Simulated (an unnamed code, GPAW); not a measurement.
# Optical response of a layer of SnI2 (model structure)

Aim: how much light one layer of SnI2 (model structure) absorbs, and at which energies. The cell was made here by substitution or stacking, whether or not such a phase is known. The cell is first relaxed with the unnamed code.

Main program and level: GPAW 26.7.0; DFT, PBE, plane-wave PAW (GPAW data sets), scalar-relativistic, RPA, optical limit.

## (1) Set-up

The cell holds 3 atoms: 2 I and 1 Sn. Its edges and angles: a = 4.307 Å, b = 4.307 Å, c = 30.882 Å, α = 90.0°, β = 90.0°, γ = 120.0°. All Ge replaced by Sn in a single layer of GeI2. Vacuum lies along c. The height across the vacuum is the one that the program set for its solve, not the one typed.

## (2) Relaxation

The structure was built or cut out here, so it is relaxed before any spectrum is computed.

This step: DFT, PBE, plane-wave PAW, default files, scalar-relativistic, relaxation (unnamed code).

input.yaml reads:

```yaml
crystal:
  lattice:
    - [4.3074447241, 0.0, 0.0]
    - [-2.153722362, 3.7303565565, 0.0]
    - [0.0, 0.0, 19.395]
  atoms:
    - { symbol: I, position: [0.0, 0.0, 0.59128295] }
    - { symbol: I, position: [0.6666666667, 0.3333333333, 0.40871705] }
    - { symbol: Sn, position: [0.3333333333, 0.6666666667, 0.5] }
  periodic: [true, true, false]
kpoints:
  mp_grid: { grid: [6, 6, 1] }
scf:
  occupations: { method: fermi_dirac, width: 0.05 }
hamiltonian:
  xc: pbe
output:
  forces: true
  stress: true
relax:
  f_tol: 0.02
  max_steps: 50
  cell: {}
```

Command:

```
> dft run input.yaml --threads 1 --pin off --max-ram 4096MiB --backend cpu --events-out ev --progress --plain --runs-dir out
```

Numbers of over 12 decimals in the logs are rounded to 6 here.

The log of the run:

```text
Warning: crystal.periodic: the lattice vector that does not repeat stood 0.000° off the slab's normal, 19.395 Å along it as the deck builds it. The run solves the slab on a vector along the normal, 30.882 Å long, with every atom where it was (on the deck's vector they left 15.85 Å outside them, and the widest stretch free of ions among them is 1.77 Å). A fractional position that the run reports is one of the run's ce [...]
crystal.periodic: the lattice vector that does not repeat stood 0.000° off the slab's normal, 19.395 Å along it as the deck builds it. The run solves the slab on a vector along the normal, 30.882 Å long, with every atom where it was (on the deck's vector they left 15.85 Å outside them, and the widest stretch free of ions among them is 1.77 Å). A fractional position that the run reports is one of the run's cell, which [...]
Engine: dft, aarch64-unknown-linux-gnu
Pseudopotentials: kind: paw
Pseudopotential: I, paw, valence charge 17, recommended cutoff 420 eV (normal), I.paw
Pseudopotential: Sn, paw, valence charge 14, recommended cutoff 420 eV (normal), Sn.paw
Functional definition: PBE
  parameter kappa = 0.804
  parameter beta = 0.066725
  exchange = pbe_x(kappa = kappa, mu = beta*pi^2/3)
  correlation = pbe_c(beta = beta)
Crystal: 3 atoms, lattice volume = 496.217 Å³
Basis set: ecut = 420 eV, 9625 PW (Γ), exchange–correlation on 60×60×432 points (8 copies of the dense FFT grid, shifted against one another)
Bands: 29, of which v1, the nominal top of the filled ones, is band 24 counted from 1 (23 counted from 0)
Symmetry: 12 space group operations
Space group: P-3m1 (ITA 164), of the structure as read, at distance tolerance 7.9e-5 Å
k-points: 7 of 36
Non-local potential: I, projectors of the file, l = 0: 2, l = 1: 2, l = 2: 2, l = 3: 2
Non-local potential: Sn, projectors of the file, l = 0: 2, l = 1: 2, l = 2: 2, l = 3: 2
PAW form: soft (Blöchl's): semilocal exchange-correlation on the pseudo side does not see the compensation charge
PAW one-centre angular grid: I, 590 points (default); XC on 64 Gauss nodes
PAW one-centre angular grid: Sn, 590 points (default); XC on 64 Gauss nodes
Initial density: superposition of atomic densities (neutral atoms: chi_scale 0, normalization atom), corrected by the library's trained network
Initial wavefunctions: pseudopotential atomic-orbital guess
Functional: x = pbe(κ = 0.804, μ = 0.219515), c = pbe(β = 0.066725)
SCF iter   1: F=—  HF=-21051.333898 eV  |F-HF|=—  |Δ(HF+E_count)|=         —  Δρ=8.34e-4  dr2=7.01e-3  ethr=1.77e-3  ⟨swp⟩=14.3  Hψ=1392  notcnv=0
preconditioner: auto → Resta (q_TF=auto, 1.849 Å⁻¹)  ε∞=1.6  [insulator: Δε(μ)=1.836 eV  Ē_g=9.195 eV  σ=0.050 eV  W_gap=1.00  n_scr=60 (ndim 8)  ℏωp=7.1 eV  f_vac=0.760  D(μ)=0.00/eV (n_scr^D=0)  ε∞_Penn≈1.6  vacuum switching on, ρ_ref=6.1e-3 e/Å³]
SCF iter   2: F=—  HF=-21051.332565 eV  |F-HF|=—  |Δ(HF+E_count)|=   1.33e-3  Δρ=4.24e-4  dr2=8.82e-4  ethr=1.46e-5  ⟨swp⟩=4.3  Hψ=603  notcnv=0  defer=5
SCF iter   3: F=—  HF=-21051.332860 eV  |F-HF|=—  |Δ(HF+E_count)|=   2.95e-4  Δρ=1.58e-4  dr2=2.02e-4  ethr=1.84e-6  ⟨swp⟩=2.4  Hψ=310  notcnv=0  defer=5
SCF iter   4: F=—  HF=-21051.332978 eV  |F-HF|=—  |Δ(HF+E_count)|=   1.18e-4  Δρ=6.63e-5  dr2=5.08e-5  ethr=4.21e-7  ⟨swp⟩=3.9  Hψ=427  notcnv=0  defer=5
SCF iter   5: F=—  HF=-21051.332931 eV  |F-HF|=—  |Δ(HF+E_count)|=   4.68e-5  Δρ=2.19e-5  dr2=3.92e-6  ethr=1.06e-7  ⟨swp⟩=3.9  Hψ=442  notcnv=0  defer=5
SCF iter   6: F=-21051.332934 eV  HF=-21051.332934 eV  |F-HF|=6.68e-7  |Δ(HF+E_count)|=   2.58e-6  Δρ=4.11e-6  dr2=7.24e-8  ethr=2.08e-10  ⟨swp⟩=6.0  Hψ=1054  notcnv=0
SCF 1 converged in 6 iterations: F = -21051.332934 eV  dr2 = 7.24e-8
  greatest PAW one-centre occupation: 0.999 electrons in one spin orbital (limit 2), on the I atom at site 1 (counted from 0), in its partial waves of l = 2
relax step   1: F+E_penalty+E_count = -21051.33293435 eV  Δ(F+E_penalty+E_count) = +0.000e0 eV  max|allowed force component| = 9.520e-1 eV/Å  Δτ_max = 0.0000 Å  P = +3.884 N/m  Ω = 496.217 Å³  fix = [c, alpha, beta]  reactions: c +0.000 N/m  (6 SCF iters, dr2 threshold 1.00e-7 eV, accepted)
Crystal: 3 atoms, lattice volume = 509.614 Å³
Basis set: ecut = 420 eV, 10021 PW (Γ), exchange–correlation on 60×60×432 points (8 copies of the dense FFT grid, shifted against one another)
Initial density: handed on by an earlier stage of this run
Initial wavefunctions: those handed on with the density
iter 1 solved again at ethr=2.19e-4 eV; its pass at ethr=3.10e-3 eV (dr2=1.05e-1 eV) is discarded
SCF iter   1: F=—  HF=-21051.588279 eV  |F-HF|=—  |Δ(HF+E_count)|=         —  Δρ=2.83e-3  dr2=1.03e-1  ethr=2.19e-4  ⟨swp⟩=2.1  Hψ=1411  notcnv=0
preconditioner: auto → Resta (q_TF=auto, 1.840 Å⁻¹)  ε∞=1.6  [insulator: Δε(μ)=2.315 eV  Ē_g=8.856 eV  σ=0.050 eV  W_gap=1.00  n_scr=60 (ndim 8)  ℏωp=7.0 eV  f_vac=0.748  D(μ)=0.00/eV (n_scr^D=0)  ε∞_Penn≈1.6  vacuum switching on, ρ_ref=5.7e-3 e/Å³]
SCF iter   2: F=—  HF=-21051.570521 eV  |F-HF|=—  |Δ(HF+E_count)|=   1.78e-2  Δρ=1.47e-3  dr2=2.15e-2  ethr=2.16e-4  ⟨swp⟩=4.1  Hψ=360  notcnv=0
SCF iter   3: F=—  HF=-21051.566308 eV  |F-HF|=—  |Δ(HF+E_count)|=   4.21e-3  Δρ=8.40e-4  dr2=1.93e-3  ethr=4.48e-5  ⟨swp⟩=2.9  Hψ=381  notcnv=0  defer=3
SCF iter   4: F=—  HF=-21051.566289 eV  |F-HF|=—  |Δ(HF+E_count)|=   1.91e-5  Δρ=1.72e-4  dr2=1.04e-4  ethr=4.03e-6  ⟨swp⟩=2.7  Hψ=289  notcnv=0  defer=3
SCF iter   5: F=—  HF=-21051.566242 eV  |F-HF|=—  |Δ(HF+E_count)|=   4.76e-5  Δρ=2.69e-5  dr2=3.00e-6  ethr=2.17e-7  ⟨swp⟩=3.4  Hψ=421  notcnv=0  defer=3
SCF iter   6: F=-21051.566244 eV  HF=-21051.566244 eV  |F-HF|=1.53e-7  |Δ(HF+E_count)|=   2.88e-6  Δρ=6.61e-6  dr2=2.88e-7  ethr=6.25e-10  ⟨swp⟩=7.6  Hψ=942  notcnv=0
SCF 2 converged in 6 iterations: F = -21051.566244 eV  dr2 = 2.88e-7
relax step   2: F+E_penalty+E_count = -21051.56624434 eV  Δ(F+E_penalty+E_count) = -2.333e-1 eV  max|allowed force component| = 2.819e-2 eV/Å  Δτ_max = 0.1941 Å  P = +1.047 N/m  Ω = 509.614 Å³  energy of the carried Pulay correction = -4.191e-4 eV  fix = [c, alpha, beta]  reactions: c +0.000 N/m  (6 SCF iters, dr2 threshold 3.00e-7 eV, accepted)
Crystal: 3 atoms, lattice volume = 525.088 Å³
Basis set: ecut = 420 eV, 10357 PW (Γ), exchange–correlation on 60×60×432 points (8 copies of the dense FFT grid, shifted against one another)
iter 1 solved again at ethr=2.03e-6 eV; its pass at ethr=3.10e-3 eV (dr2=9.73e-4 eV) is discarded
SCF iter   1: F=—  HF=-21051.594579 eV  |F-HF|=—  |Δ(HF+E_count)|=         —  Δρ=4.62e-4  dr2=9.42e-4  ethr=2.03e-6  ⟨swp⟩=4.4  Hψ=1570  notcnv=0
preconditioner: auto → Resta (q_TF=auto, 1.831 Å⁻¹)  ε∞=1.6  [insulator: Δε(μ)=2.194 eV  Ē_g=8.788 eV  σ=0.050 eV  W_gap=1.00  n_scr=72 (ndim 8)  ℏωp=6.9 eV  f_vac=0.752  D(μ)=0.00/eV (n_scr^D=0)  ε∞_Penn≈1.6  vacuum switching on, ρ_ref=5.6e-3 e/Å³]
SCF iter   2: F=—  HF=-21051.594434 eV  |F-HF|=—  |Δ(HF+E_count)|=   1.45e-4  Δρ=2.32e-4  dr2=2.19e-4  ethr=1.96e-6  ⟨swp⟩=1.9  Hψ=233  notcnv=0
SCF iter   3: F=—  HF=-21051.594377 eV  |F-HF|=—  |Δ(HF+E_count)|=   5.68e-5  Δρ=4.87e-5  dr2=4.46e-5  ethr=4.57e-7  ⟨swp⟩=3.0  Hψ=320  notcnv=0
SCF iter   4: F=—  HF=-21051.594371 eV  |F-HF|=—  |Δ(HF+E_count)|=   6.59e-6  Δρ=1.88e-5  dr2=2.86e-6  ethr=9.28e-8  ⟨swp⟩=3.6  Hψ=454  notcnv=0
SCF iter   5: F=-21051.594372 eV  HF=-21051.594372 eV  |F-HF|=1.54e-7  |Δ(HF+E_count)|=   1.30e-6  Δρ=5.02e-6  dr2=1.42e-7  ethr=6.25e-10  ⟨swp⟩=5.1  Hψ=963  notcnv=0
SCF 3 converged in 5 iterations: F = -21051.594372 eV  dr2 = 1.42e-7
relax step   3: F+E_penalty+E_count = -21051.59437229 eV  Δ(F+E_penalty+E_count) = -2.813e-2 eV  max|allowed force component| = 2.525e-2 eV/Å  Δτ_max = 0.0351 Å  P = +0.670 N/m  Ω = 525.088 Å³  energy of the carried Pulay correction = -8.895e-4 eV  fix = [c, alpha, beta]  reactions: c +0.000 N/m  (5 SCF iters, dr2 threshold 3.00e-7 eV, accepted)
[...]
relax step   4: F+E_penalty+E_count = -21051.61826785 eV  Δ(F+E_penalty+E_count) = -2.390e-2 eV  max|allowed force component| = 7.970e-3 eV/Å  Δτ_max = 0.0736 Å  P = +0.065 N/m  Ω = 556.241 Å³  energy of the carried Pulay correction = -1.795e-3 eV  fix = [c, alpha, beta]  reactions: c +0.000 N/m  (6 SCF iters, dr2 threshold 3.00e-7 eV, accepted)
[...]
relax step   5: F+E_penalty+E_count = -21051.61854005 eV  Δ(F+E_penalty+E_count) = -2.722e-4 eV  max|allowed force component| = 1.891e-3 eV/Å  Δτ_max = 0.0110 Å  P = +0.002 N/m  Ω = 560.416 Å³  energy of the carried Pulay correction = -1.912e-3 eV  fix = [c, alpha, beta]  reactions: c +0.000 N/m  (6 SCF iters, dr2 threshold 5.73e-9 eV, accepted)
Basis set: ecut = 420 eV, 11053 PW (Γ), exchange–correlation on 64×64×432 points (8 copies of the dense FFT grid, shifted against one another)
Initial wavefunctions: pseudopotential atomic-orbital guess (no wavefunctions were taken with the density)
iter 1 solved again at ethr=5.70e-6 eV; its pass at ethr=3.10e-3 eV (dr2=2.73e-3 eV) is discarded
SCF iter   1: F=—  HF=-21051.572381 eV  |F-HF|=—  |Δ(HF+E_count)|=         —  Δρ=5.76e-4  dr2=9.03e-5  ethr=5.70e-6  ⟨swp⟩=4.0  Hψ=1820  notcnv=0
preconditioner: auto → Resta (q_TF=auto, 1.811 Å⁻¹)  ε∞=1.6  [insulator: Δε(μ)=2.070 eV  Ē_g=8.692 eV  σ=0.050 eV  W_gap=1.00  n_scr=70 (ndim 8)  ℏωp=6.7 eV  f_vac=0.759  D(μ)=0.00/eV (n_scr^D=0)  ε∞_Penn≈1.6  vacuum switching on, ρ_ref=5.5e-3 e/Å³]
SCF iter   2: F=—  HF=-21051.603065 eV  |F-HF|=—  |Δ(HF+E_count)|=   3.07e-2  Δρ=2.89e-4  dr2=2.90e-5  ethr=1.88e-7  ⟨swp⟩=3.4  Hψ=397  notcnv=0
SCF iter   3: F=—  HF=-21051.614164 eV  |F-HF|=—  |Δ(HF+E_count)|=   1.11e-2  Δρ=1.52e-4  dr2=6.54e-6  ethr=6.05e-8  ⟨swp⟩=3.0  Hψ=332  notcnv=0
SCF iter   4: F=—  HF=-21051.619084 eV  |F-HF|=—  |Δ(HF+E_count)|=   4.92e-3  Δρ=5.32e-5  dr2=2.02e-6  ethr=1.36e-8  ⟨swp⟩=2.9  Hψ=331  notcnv=0
SCF iter   5: F=—  HF=-21051.620109 eV  |F-HF|=—  |Δ(HF+E_count)|=   1.02e-3  Δρ=4.55e-6  dr2=9.22e-8  ethr=4.21e-9  ⟨swp⟩=2.4  Hψ=287  notcnv=0
SCF iter   6: F=—  HF=-21051.620120 eV  |F-HF|=—  |Δ(HF+E_count)|=   1.10e-5  Δρ=8.20e-7  dr2=4.06e-9  ethr=1.92e-10  ⟨swp⟩=3.3  Hψ=363  notcnv=0
SCF iter   7: F=—  HF=-21051.620120 eV  |F-HF|=—  |Δ(HF+E_count)|=   3.42e-7  Δρ=1.89e-7  dr2=3.78e-10  ethr=8.46e-12  ⟨swp⟩=2.7  Hψ=374  notcnv=0
SCF iter   8: F=—  HF=-21051.620120 eV  |F-HF|=—  |Δ(HF+E_count)|=   4.09e-8  Δρ=6.18e-8  dr2=4.65e-11  ethr=1.00e-12  ⟨swp⟩=2.7  Hψ=322  notcnv=0
SCF iter   9: F=-21051.620120 eV  HF=-21051.620120 eV  |F-HF|=9.46e-11  |Δ(HF+E_count)|=   3.24e-9  Δρ=1.38e-8  dr2=3.45e-12  ethr=1.00e-12  ⟨swp⟩=8.0  Hψ=1019  notcnv=0
SCF 6 converged in 9 iterations: F = -21051.620120 eV  dr2 = 3.45e-12
relax step   6: F+E_penalty+E_count = -21051.62012001 eV  Δ(F+E_penalty+E_count) = -1.580e-3 eV  max|allowed force component| = 2.407e-3 eV/Å  Δτ_max = 0.0000 Å  P = +0.002 N/m  Ω = 560.416 Å³  fix = [c, alpha, beta]  reactions: c +0.000 N/m  stress off target by 2.09e-3 N/m on what of the cell is left free  SCF on the basis re-selected at this cell (its energy is not comparable with the rows above)  (9 SCF iters)
basis re-selected at this cell: Δ(F+E_penalty+E_count) = -1.580e-3 eV, ΔP = -0.000 N/m vs the last step (what re-selecting the basis moved, of the pressure what is left beyond the Pulay correction that the steps carried, after the strain that the cell walked since its last selection, with what the two solves' SCF thresholds leave and, on support functions, any second-order correction that the steps lacked; it is no measure of the basis error at this ecutwfc). The dense FFT grid was sized anew with the basis: this SCF ran on 32×32×216 points, the steps before it on 30×30×216, so part of this shift can come from that change (see relax.cell in the input reference). [rest of the remark cut]
SCF converged after 9 iterations
Free energy (F): -21051.620120 eV
Harris-Foulkes:  -21051.620120 eV  (|F-HF|=9.46e-11)
Internal energy: -21051.620120 eV  (E = F + TS)
E sigma→0 (E₀):  -21051.620120 eV
Fermi energy:    -4.936261 eV
--- Per-component energies (eV) ---
  E_band       = -1453.611532
  E_kinetic    = 560.178592
  E_local      = -72312.068605  (includes V_loc(G=0)·N_el)
  E_nonlocal   = -215.226646
  E_hartree    = 36022.381547
  E_xc         = -638.480703
  E_vxc        = -352.163368  (∫ρ·V_xc dr)
  E_paw        = -13763.144766  (= ΣΔE_a)
  E_vpaw       = -1179.094302  (= ΣTr[D̂ρ^β])
  E_aug_tail   = -0.000018  (compensation charges beyond the density's cutoff)
  E_ewald      = 29294.740479
  E_smearing   = -0.000000  (= −TS)
  E_closure    = 0.000000  (closes the sum)
  Σ components = -21051.620120   (vs F -21051.620120, Δ=0.00e0)
--- Forces (eV/Å), atoms counted from 1 ---
  atom   1  I     -0.00000000    -0.00000000    -0.00240718
  atom   2  I      0.00000000     0.00000000     0.00240718
  atom   3  Sn     0.00000000    -0.00000000     0.00000000
  max |Σ_I F_I| component: 2.31e-18 eV/Å
--- 2D stress c σ (N/m, compression-positive) ---
        0.002086       0.000000      -0.000000
        0.000000       0.002086      -0.000000
       -0.000000      -0.000000       0.000000
  P = ½ c Tr σ = 0.0021 N/m
--- Relaxed structure (5 steps of the walk, 5 accepted, 1 SCFs on fresh bases) ---
  F+E_penalty+E_count = -21051.62012001 eV   max|allowed force component| = 2.407e-3 eV/Å   (the final SCF, on the basis selected at the relaxed cell)
  cell:  # Å, volume = 560.4161 Å³
    - [4.577614, -3.067817237157861e-11, 0]
    - [-2.288807, 3.964330, 0]
    - [0, 0, 30.881731261]
  atoms:
    - { symbol: I, position: [1.106976970765402e-18, 1.106976970765404e-18, 0.373759] }
    - { symbol: I, position: [0.666667, 0.333333, 0.254282] }
    - { symbol: Sn, position: [0.333333, 0.666667, 0.314021] }
```

Run time: 41 s. Hardware: 1 thread of Arm Neoverse V1, shared host; peak memory 0.65 GiB.

With the open boundary the program solves in a cell lengthened to 30.9 Å along the normal; volumes below are of that cell.

The steps of the relaxation:

```tsv
step	energy less that of the first step (eV)	largest force component (eV/Å)	volume (Å³)
1	0.0000	0.9520	496.22
2	-0.2333	0.0282	509.61
3	-0.2614	0.0252	525.09
4	-0.2853	0.0080	556.24
5	-0.2856	0.0019	560.42
6*	-0.2872	0.0024	560.42
```

Relaxation steps marked * repeat the geometry before them on a plane-wave basis chosen anew for their cell, so energy and pressure can jump there.

Forces are held to the 12 operations that the run works with; a distortion that breaks them can't arise in this run.

```tsv
cell as run	before	after	change
a (Å)	4.307	4.578	+6.3 %
b (Å)	4.307	4.578	+6.3 %
```

The atoms that moved most (Å, along periodic axes as changes of fractional coordinates times the final cell, across vacuum about the mean position):

```tsv
atom	dx	dy	dz	length
I2	0.000	0.000	-0.074	0.074
I1	0.000	0.000	0.074	0.074
```

The relaxed structure:

```cif
data_structure
_symmetry_space_group_name_H-M 'P 1'
_symmetry_Int_Tables_number 1
_cell_length_a 4.5776
_cell_length_b 4.5776
_cell_length_c 30.8817
_cell_angle_alpha 90.000
_cell_angle_beta 90.000
_cell_angle_gamma 120.000
_cell_volume 560.42
loop_
_atom_site_label
_atom_site_type_symbol
_atom_site_fract_x
_atom_site_fract_y
_atom_site_fract_z
_atom_site_occupancy
I1 I 0.00000 0.00000 0.37376 1
I2 I 0.66667 0.33333 0.25428 1
Sn3 Sn 0.33333 0.66667 0.31402 1
```

The relaxation ends with a largest force component of 0.0024 eV/Å.

(Continued in part 2 of 2.)

[Machine, clock and banner lines and Python warnings are left out of the logs.]

[Logs are printed without paths, hosts, clocks, repeated set-up lines and the standing remarks that a program may print on its own settings, such as how far it seeks lower states.]

[Hosts, paths, dates, database ids (printed as entryN), source tags and the programs' standing remarks are cut or masked in the printed files.]
